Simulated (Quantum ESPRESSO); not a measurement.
## MnRh: the choice of smearing

Aim: see how far moments and order energies of MnRh move with the smearing, and what each rung costs.

Calculated with Quantum ESPRESSO 7.5; PBE; plane waves with GBRV 1.5 PBE potentials, no spin-orbit coupling (settings of the first rung).

### Step 1. The starting structure

The structure is cubic, space group Pm-3m (No. 221). The conventional cell has a = 3.044 Å, b = 3.044 Å, c = 3.044 Å, α = 90.00°, β = 90.00°, γ = 90.00°. Mn has 8 Rh at 2.64 Å nearest. Rh has 8 Mn at 2.64 Å nearest. Farther neighbours are not listed.

Coordinates:

```cif
data_structure
_symmetry_space_group_name_H-M 'P 1'
_symmetry_Int_Tables_number 1
_cell_length_a 3.0440
_cell_length_b 3.0440
_cell_length_c 3.0440
_cell_angle_alpha 90.000
_cell_angle_beta 90.000
_cell_angle_gamma 90.000
_cell_volume 28.21
loop_
_atom_site_label
_atom_site_type_symbol
_atom_site_fract_x
_atom_site_fract_y
_atom_site_fract_z
_atom_site_occupancy
Mn1 Mn 0.00000 0.00000 0.00000 1
Rh2 Rh 0.50000 0.50000 0.50000 1
```

The cell comes from the Crystallography Open Database.

### Step 2. Rung 1, start ferro +

ASE passes magmoms on as starting_magnetization. pw.x reads values of 1 or more as Bohr magnetons; where all are smaller, it reads them as fractions of the valence charge.

Contents of pw.py:

```python
from ase import Atoms
from ase.calculators.espresso import Espresso, EspressoProfile

atoms = Atoms(['Mn', 'Rh'],
    cell=[[3.044, 0.0, 0.0],
         [0.0, 3.044, 0.0],
         [0.0, 0.0, 3.044]],
    scaled_positions=[[0.0, 0.0, 0.0],
         [0.5, 0.5, 0.5]],
    pbc=True,
    magmoms=[3.5, 0.0])
input_data = {
    'control': {'calculation': 'scf', 'prefix': 'pwscf', 'outdir': './tmp', 'disk_io': 'nowf'},
    'system': {'ecutwfc': 40.0, 'nbnd': 24, 'occupations': 'smearing', 'smearing': 'fd', 'degauss': 0.02204959, 'nspin': 2},
    'electrons': {'conv_thr': 4e-09, 'electron_maxstep': 150, 'mixing_beta': 0.3},
}
atoms.calc = Espresso(
    profile=EspressoProfile(command='mpirun -n 2 pw.x -nk 2', pseudo_dir='pseudo'),
    pseudopotentials={'Rh': 'rh_pbe_v1.4.uspp.F.UPF', 'Mn': 'mn_pbe_v1.5.uspp.F.UPF'},
    input_data=input_data,
    kpts=(10, 10, 10),
    koffset=(0, 0, 0))
atoms.get_potential_energy()
energy = atoms.calc.results['free_energy']
print(f'free energy: {energy:.6f} eV')
print('site moments (muB):', atoms.get_magnetic_moments().round(3))
```

Launch:

```console
OMP_NUM_THREADS=1 python3 pw.py > pw.log
```

The program printed:

```text
free energy: -5203.558549 eV
site moments (muB): [3.416 0.422]

--- espresso.pwo ---
Program PWSCF v.7.5 starts

Warning: card &CELL ignored
Warning: card &FCP ignored
Warning: card &RISM ignored

     Message from routine setup:
     using ibrav=0 with symmetry is DISCOURAGED, use correct ibrav instead

     K-points division:     npool     =       2
     Subspace diagonalization in iterative solution of the eigenvalue problem:

     bravais-lattice index     =            0
     lattice parameter (alat)  =       5.7523  a.u.
     unit-cell volume          =     190.3402 (a.u.)^3
     number of atoms/cell      =            2
     number of atomic types    =            2
     number of electrons       =        30.00
     number of Kohn-Sham states=           24
     kinetic-energy cutoff     =      40.0000  Ry
     charge density cutoff     =     160.0000  Ry
     scf convergence threshold =      4.0E-09
     mixing beta               =       0.3000
     number of iterations used =            8  plain     mixing
     Exchange-correlation=  SLA  PW   PBX  PBC
                           (   1   4   3   4   0   0   0)

     celldm(1)=   5.752326  celldm(2)=   0.000000  celldm(3)=   0.000000
     celldm(4)=   0.000000  celldm(5)=   0.000000  celldm(6)=   0.000000

     crystal axes: (cart. coord. in units of alat)
               a(1) = (   1.000000   0.000000   0.000000 )
               a(2) = (   0.000000   1.000000   0.000000 )
               a(3) = (   0.000000   0.000000   1.000000 )

     reciprocal axes: (cart. coord. in units 2 pi/alat)
               b(1) = (  1.000000  0.000000  0.000000 )
               b(2) = (  0.000000  1.000000  0.000000 )
               b(3) = (  0.000000  0.000000  1.000000 )

     PseudoPot. # 1 for Mn read from file:
     mn_pbe_v1.5.uspp.F.UPF
     Pseudo is Ultrasoft + core correction, Zval = 15.0

     PseudoPot. # 2 for Rh read from file:
     rh_pbe_v1.4.uspp.F.UPF
     Pseudo is Ultrasoft + core correction, Zval = 15.0

     atomic species   valence    mass     pseudopotential
     Mn               15.00    54.93804     Mn( 1.00)
     Rh               15.00   102.90550     Rh( 1.00)

     Starting magnetic structure
     atomic species   magnetization
     Mn              0.233
     Rh              0.000

     48 Sym. Ops., with inversion, found

   Cartesian axes

     site n.     atom                  positions (alat units)
         1        Mn     tau(   1) = (   0.0000000   0.0000000   0.0000000  )
         2        Rh     tau(   2) = (   0.5000000   0.5000000   0.5000000  )

     number of k points=    56  Fermi-Dirac smearing, width (Ry)=  0.0220
                       cart. coord. in units 2pi/alat
        k(    1) = (   0.0000000   0.0000000   0.0000000), wk =   0.0010000
        k(    2) = (   0.0000000   0.0000000   0.1000000), wk =   0.0060000
        k(    3) = (   0.0000000   0.0000000   0.2000000), wk =   0.0060000
        k(    4) = (   0.0000000   0.0000000   0.3000000), wk =   0.0060000
        k(    5) = (   0.0000000   0.0000000   0.4000000), wk =   0.0060000
        [... 51 further k-points ...]

     Dense  grid:     6619 G-vectors     FFT dimensions: (  24,  24,  24)

     Check: negative core charge=   -0.000047
     Generating pointlists ...
     new r_m :   0.3572 (alat units)  2.0549 (a.u.) for type    1
     new r_m :   0.3572 (alat units)  2.0549 (a.u.) for type    2

     Initial potential from superposition of free atoms

     starting charge      28.9998, renormalised to      30.0000

     negative rho (up, down):  2.511E-02 2.517E-02
     Starting wfcs are   25 randomized atomic wfcs

     Self-consistent Calculation

     iteration #  1     ecut=    40.00 Ry     beta= 0.30
     Davidson diagonalization with overlap
     ethr =  1.00E-02,  avg # of iterations =  3.9

     negative rho (up, down):  2.507E-02 2.535E-02

     total energy              =    -382.03391423 Ry
     estimated scf accuracy    <       2.05673001 Ry

     total magnetization       =     2.92 Bohr mag/cell
     absolute magnetization    =     2.93 Bohr mag/cell

     iteration #  2     ecut=    40.00 Ry     beta= 0.30
     Davidson diagonalization with overlap
     ethr =  6.86E-03,  avg # of iterations =  2.1

     negative rho (up, down):  2.535E-02 2.570E-02

     total energy              =    -381.78742201 Ry
     estimated scf accuracy    <       5.53627100 Ry

     total magnetization       =     2.05 Bohr mag/cell
     absolute magnetization    =     2.08 Bohr mag/cell

     [... further iterations left out ...]

     iteration # 12     ecut=    40.00 Ry     beta= 0.30
     Davidson diagonalization with overlap
     ethr =  3.33E-09,  avg # of iterations =  1.0

     negative rho (up, down):  2.469E-02 2.662E-02

     total energy              =    -382.45453260 Ry
     estimated scf accuracy    <       0.00000005 Ry

     total magnetization       =     3.93 Bohr mag/cell
     absolute magnetization    =     4.00 Bohr mag/cell

     iteration # 13     ecut=    40.00 Ry     beta= 0.30
     Davidson diagonalization with overlap
     ethr =  1.67E-10,  avg # of iterations =  1.8

     negative rho (up, down):  2.469E-02 2.662E-02

     Magnetic moment per site  (integrated on atomic sphere of radius R)
     atom   1 (R=0.357)  charge= 13.4809  magn=  3.4161
     atom   2 (R=0.357)  charge= 13.0479  magn=  0.4216

     End of self-consistent calculation

     Number of k-points >= 100: set verbosity='high' to print the bands.

     the Fermi energy is    17.8948 ev

!    total energy              =    -382.45453261 Ry
     estimated scf accuracy    <          2.2E-09 Ry
     smearing contrib. (-TS)   =      -0.04158960 Ry
     internal energy E=F+TS    =    -382.41294301 Ry

     The total energy is F=E-TS. E is the sum of the following terms:
     one-electron contribution =    -122.75972313 Ry
     hartree contribution      =      81.63936633 Ry
     xc contribution           =     -56.59819297 Ry
     ewald contribution        =    -284.69439324 Ry

     total magnetization       =     3.93 Bohr mag/cell
     absolute magnetization    =     4.00 Bohr mag/cell

     convergence has been achieved in  13 iterations

=------------------------------------------------------------------------------=
   JOB DONE.
=------------------------------------------------------------------------------=
```

Wall time 14 s (2 MPI ranks of Intel Xeon Platinum 8488C (Sapphire Rapids), shared host); peak memory 0.27 GiB; 27 s of CPU time.

Spin moment in the atom's sphere by atom:

```csv
atom,spin moment in the atom's sphere (μB)
Mn1,3.42
Rh2,0.42
```

This step gave:

```
magnetization : 3.932 μB
final state   : ferromagnetic
```

### Step 3. Rung 1, start antiferro q=(1/2,1/2,1/2) +-

The wavevector q is in fractions of the reciprocal vectors of the crystal's primitive cell, as the cells of these inputs are built from it; moments change sign between cells as cos(2π q·R).

Contents of pw.py:

```python
from ase import Atoms
from ase.calculators.espresso import Espresso, EspressoProfile

atoms = Atoms(['Mn', 'Mn', 'Rh', 'Rh'],
    cell=[[6.088, 0.0, 0.0],
         [3.044, 3.044, 0.0],
         [3.044, 0.0, 3.044]],
    scaled_positions=[[0.0, 0.0, 0.0],
         [0.5, 0.0, 0.0],
         [0.75, 0.5, 0.5],
         [0.25, 0.5, 0.5]],
    pbc=True,
    magmoms=[3.5, -3.5, 0.0, 0.0])
input_data = {
    'control': {'calculation': 'scf', 'prefix': 'pwscf', 'outdir': './tmp', 'disk_io': 'nowf'},
    'system': {'ecutwfc': 40.0, 'nbnd': 39, 'occupations': 'smearing', 'smearing': 'fd', 'degauss': 0.02204959, 'nspin': 2},
    'electrons': {'conv_thr': 8e-09, 'electron_maxstep': 150, 'mixing_beta': 0.3},
}
atoms.calc = Espresso(
    profile=EspressoProfile(command='mpirun -n 2 pw.x -nk 2', pseudo_dir='pseudo'),
    pseudopotentials={'Rh': 'rh_pbe_v1.4.uspp.F.UPF', 'Mn': 'mn_pbe_v1.5.uspp.F.UPF'},
    input_data=input_data,
    kpts=(5, 10, 10),
    koffset=(0, 0, 0))
atoms.get_potential_energy()
energy = atoms.calc.results['free_energy']
print(f'free energy: {energy:.6f} eV')
print('site moments (muB):', atoms.get_magnetic_moments().round(3))
```

Launch:

```console
OMP_NUM_THREADS=1 python3 pw.py > pw.log
```

The program printed:

```text
     [... lines left out ...]
free energy: -10407.115200 eV
site moments (muB): [ 3.384 -3.384  0.     0.   ]
--- espresso.pwo ---
Program PWSCF v.7.5 starts
     [... lines left out ...]
     number of atoms/cell      =            4
     [... lines left out ...]
     number of electrons       =        60.00
     number of Kohn-Sham states=           39
     kinetic-energy cutoff     =      40.0000  Ry
     charge density cutoff     =     160.0000  Ry
     scf convergence threshold =      8.0E-09
     [... lines left out ...]
     48 Sym. Ops., with inversion, found
     [... lines left out ...]
     number of k points=    28  Fermi-Dirac smearing, width (Ry)=  0.0220
     [... lines left out ...]
     iteration # 15     ecut=    40.00 Ry     beta= 0.30
     [... lines left out ...]
     Magnetic moment per site  (integrated on atomic sphere of radius R)
     atom   1 (R=0.179)  charge= 13.4818  magn=  3.3837
     atom   2 (R=0.179)  charge= 13.4817  magn= -3.3837
     atom   3 (R=0.179)  charge= 13.0534  magn=  0.0000
     atom   4 (R=0.179)  charge= 13.0534  magn=  0.0000
     [... lines left out ...]
     the Fermi energy is    17.8517 ev
!    total energy              =    -764.90892570 Ry
     estimated scf accuracy    <          2.4E-09 Ry
     smearing contrib. (-TS)   =      -0.09409224 Ry
     [... lines left out ...]
     total magnetization       =     0.00 Bohr mag/cell
     absolute magnetization    =     7.20 Bohr mag/cell
     convergence has been achieved in  15 iterations
```

Run time: 44 s. Hardware: 2 MPI ranks; peak memory 0.34 GiB.

Spin moment in the atom's sphere by atom:

```csv
atom,spin moment in the atom's sphere (μB)
Mn1,3.38
Mn2,-3.38
Rh3,0.00
Rh4,0.00
```

This step gave:

- magnetization: 0 μB
- final state: antiferromagnetic

### Step 4. Rung 2, start ferro +

Contents of pw.py:

```python
from ase import Atoms
from ase.calculators.espresso import Espresso, EspressoProfile

atoms = Atoms(['Mn', 'Rh'],
    cell=[[3.044, 0.0, 0.0],
         [0.0, 3.044, 0.0],
         [0.0, 0.0, 3.044]],
    scaled_positions=[[0.0, 0.0, 0.0],
         [0.5, 0.5, 0.5]],
    pbc=True,
    magmoms=[3.5, 0.0])
input_data = {
    'control': {'calculation': 'scf', 'prefix': 'pwscf', 'outdir': './tmp', 'disk_io': 'nowf'},
    'system': {'ecutwfc': 40.0, 'nbnd': 24, 'occupations': 'smearing', 'smearing': 'fd', 'degauss': 0.00734986, 'nspin': 2},
    'electrons': {'conv_thr': 4e-09, 'electron_maxstep': 150, 'mixing_beta': 0.3},
}
atoms.calc = Espresso(
    profile=EspressoProfile(command='mpirun -n 2 pw.x -nk 2', pseudo_dir='pseudo'),
    pseudopotentials={'Rh': 'rh_pbe_v1.4.uspp.F.UPF', 'Mn': 'mn_pbe_v1.5.uspp.F.UPF'},
    input_data=input_data,
    kpts=(10, 10, 10),
    koffset=(0, 0, 0))
atoms.get_potential_energy()
energy = atoms.calc.results['free_energy']
print(f'free energy: {energy:.6f} eV')
print('site moments (muB):', atoms.get_magnetic_moments().round(3))
```

Launch:

```console
OMP_NUM_THREADS=1 python3 pw.py > pw.log
```

The program printed:

```text
     [... lines left out ...]
free energy: -5203.334835 eV
site moments (muB): [3.502 0.526]
--- espresso.pwo ---
Program PWSCF v.7.5 starts
     [... lines left out ...]
     number of atoms/cell      =            2
     [... lines left out ...]
     number of electrons       =        30.00
     number of Kohn-Sham states=           24
     kinetic-energy cutoff     =      40.0000  Ry
     charge density cutoff     =     160.0000  Ry
     scf convergence threshold =      4.0E-09
     [... lines left out ...]
     48 Sym. Ops., with inversion, found
     [... lines left out ...]
     number of k points=    56  Fermi-Dirac smearing, width (Ry)=  0.0073
     [... lines left out ...]
     iteration # 13     ecut=    40.00 Ry     beta= 0.30
     [... lines left out ...]
     Magnetic moment per site  (integrated on atomic sphere of radius R)
     atom   1 (R=0.357)  charge= 13.4776  magn=  3.5021
     atom   2 (R=0.357)  charge= 13.0511  magn=  0.5259
     [... lines left out ...]
     the Fermi energy is    17.8040 ev
!    total energy              =    -382.43808990 Ry
     estimated scf accuracy    <          1.8E-09 Ry
     smearing contrib. (-TS)   =      -0.00367431 Ry
     [... lines left out ...]
     total magnetization       =     4.12 Bohr mag/cell
     absolute magnetization    =     4.19 Bohr mag/cell
     convergence has been achieved in  13 iterations
```

It took 15 s on 2 MPI ranks; peak memory 0.27 GiB; 28 s of CPU time.

Numbers from this step:

```yaml
magnetization: 4.119 μB
final_state: ferromagnetic
largest_moment: 3.502 μB
```

### Step 5. Rung 2, start antiferro q=(1/2,1/2,1/2) +-

Contents of pw.py:

```python
from ase import Atoms
from ase.calculators.espresso import Espresso, EspressoProfile

atoms = Atoms(['Mn', 'Mn', 'Rh', 'Rh'],
    cell=[[6.088, 0.0, 0.0],
         [3.044, 3.044, 0.0],
         [3.044, 0.0, 3.044]],
    scaled_positions=[[0.0, 0.0, 0.0],
         [0.5, 0.0, 0.0],
         [0.75, 0.5, 0.5],
         [0.25, 0.5, 0.5]],
    pbc=True,
    magmoms=[3.5, -3.5, 0.0, 0.0])
input_data = {
    'control': {'calculation': 'scf', 'prefix': 'pwscf', 'outdir': './tmp', 'disk_io': 'nowf'},
    'system': {'ecutwfc': 40.0, 'nbnd': 39, 'occupations': 'smearing', 'smearing': 'fd', 'degauss': 0.00734986, 'nspin': 2},
    'electrons': {'conv_thr': 8e-09, 'electron_maxstep': 150, 'mixing_beta': 0.3},
}
atoms.calc = Espresso(
    profile=EspressoProfile(command='mpirun -n 2 pw.x -nk 2', pseudo_dir='pseudo'),
    pseudopotentials={'Rh': 'rh_pbe_v1.4.uspp.F.UPF', 'Mn': 'mn_pbe_v1.5.uspp.F.UPF'},
    input_data=input_data,
    kpts=(5, 10, 10),
    koffset=(0, 0, 0))
atoms.get_potential_energy()
energy = atoms.calc.results['free_energy']
print(f'free energy: {energy:.6f} eV')
print('site moments (muB):', atoms.get_magnetic_moments().round(3))
```

Launch:

```console
OMP_NUM_THREADS=1 python3 pw.py > pw.log
```

The program printed:

```text
     [... lines left out ...]
free energy: -10406.540185 eV
site moments (muB): [ 3.553 -3.553  0.     0.   ]
--- espresso.pwo ---
Program PWSCF v.7.5 starts
     [... lines left out ...]
     number of atoms/cell      =            4
     [... lines left out ...]
     number of electrons       =        60.00
     number of Kohn-Sham states=           39
     kinetic-energy cutoff     =      40.0000  Ry
     charge density cutoff     =     160.0000  Ry
     scf convergence threshold =      8.0E-09
     [... lines left out ...]
     48 Sym. Ops., with inversion, found
     [... lines left out ...]
     number of k points=    28  Fermi-Dirac smearing, width (Ry)=  0.0073
     [... lines left out ...]
     iteration # 16     ecut=    40.00 Ry     beta= 0.30
     [... lines left out ...]
     Magnetic moment per site  (integrated on atomic sphere of radius R)
     atom   1 (R=0.179)  charge= 13.4800  magn=  3.5527
     atom   2 (R=0.179)  charge= 13.4800  magn= -3.5527
     atom   3 (R=0.179)  charge= 13.0666  magn=  0.0000
     atom   4 (R=0.179)  charge= 13.0666  magn=  0.0000
     [... lines left out ...]
     the Fermi energy is    17.7823 ev
!    total energy              =    -764.86666286 Ry
     estimated scf accuracy    <          8.3E-10 Ry
     smearing contrib. (-TS)   =      -0.01161217 Ry
     [... lines left out ...]
     total magnetization       =     0.00 Bohr mag/cell
     absolute magnetization    =     7.55 Bohr mag/cell
     convergence has been achieved in  16 iterations
```

The job ended after 48 s (2 MPI ranks; peak memory 0.35 GiB; 96 s of CPU time).

Numbers from this step:

```
magnetization  : 0 μB
final state    : antiferromagnetic
largest moment : 3.553 μB
```

### Step 6. Rung 3, start ferro +

Contents of pw.py:

```python
from ase import Atoms
from ase.calculators.espresso import Espresso, EspressoProfile

atoms = Atoms(['Mn', 'Rh'],
    cell=[[3.044, 0.0, 0.0],
         [0.0, 3.044, 0.0],
         [0.0, 0.0, 3.044]],
    scaled_positions=[[0.0, 0.0, 0.0],
         [0.5, 0.5, 0.5]],
    pbc=True,
    magmoms=[3.5, 0.0])
input_data = {
    'control': {'calculation': 'scf', 'prefix': 'pwscf', 'outdir': './tmp', 'disk_io': 'nowf'},
    'system': {'ecutwfc': 40.0, 'nbnd': 24, 'occupations': 'smearing', 'smearing': 'fd', 'degauss': 0.00183747, 'nspin': 2},
    'electrons': {'conv_thr': 4e-09, 'electron_maxstep': 150, 'mixing_beta': 0.3},
}
atoms.calc = Espresso(
    profile=EspressoProfile(command='mpirun -n 2 pw.x -nk 2', pseudo_dir='pseudo'),
    pseudopotentials={'Rh': 'rh_pbe_v1.4.uspp.F.UPF', 'Mn': 'mn_pbe_v1.5.uspp.F.UPF'},
    input_data=input_data,
    kpts=(10, 10, 10),
    koffset=(0, 0, 0))
atoms.get_potential_energy()
energy = atoms.calc.results['free_energy']
print(f'free energy: {energy:.6f} eV')
print('site moments (muB):', atoms.get_magnetic_moments().round(3))
```

Launch:

```console
OMP_NUM_THREADS=1 python3 pw.py > pw.log
```

The program printed:

```text
     [... lines left out ...]
free energy: -5203.312225 eV
site moments (muB): [3.49  0.538]
--- espresso.pwo ---
Program PWSCF v.7.5 starts
     [... lines left out ...]
     number of atoms/cell      =            2
     [... lines left out ...]
     number of electrons       =        30.00
     number of Kohn-Sham states=           24
     kinetic-energy cutoff     =      40.0000  Ry
     charge density cutoff     =     160.0000  Ry
     scf convergence threshold =      4.0E-09
     [... lines left out ...]
     48 Sym. Ops., with inversion, found
     [... lines left out ...]
     number of k points=    56  Fermi-Dirac smearing, width (Ry)=  0.0018
     [... lines left out ...]
     iteration # 13     ecut=    40.00 Ry     beta= 0.30
     [... lines left out ...]
     Magnetic moment per site  (integrated on atomic sphere of radius R)
     atom   1 (R=0.357)  charge= 13.4769  magn=  3.4896
     atom   2 (R=0.357)  charge= 13.0507  magn=  0.5382
     [... lines left out ...]
     the Fermi energy is    17.8008 ev
!    total energy              =    -382.43642815 Ry
     estimated scf accuracy    <          3.7E-09 Ry
     smearing contrib. (-TS)   =      -0.00017585 Ry
     [... lines left out ...]
     total magnetization       =     4.12 Bohr mag/cell
     absolute magnetization    =     4.19 Bohr mag/cell
     convergence has been achieved in  13 iterations
```

Run time: 15 s. Hardware: 2 MPI ranks; peak memory 0.27 GiB; 28 s of CPU time.

Read from the output:

```
magnetization  : 4.117 μB
final state    : ferromagnetic
largest moment : 3.490 μB
```

(Part 1 of 2 ends here.)

[Logs and program files are shortened in this print: banners, set-up blocks, solver, clock and traceback lines can be left out without a mark of their own.]

[Logs are printed without paths, hosts, clocks, repeated set-up lines and the standing remarks that a program may print on its own settings, such as how far it seeks lower states.]

[Hosts, paths, dates, database ids (printed as entryN), source tags and the programs' standing remarks are cut or masked in the printed files.]

[Where a cell is said to come from a database of computed structures, the database is the Materials Project.]
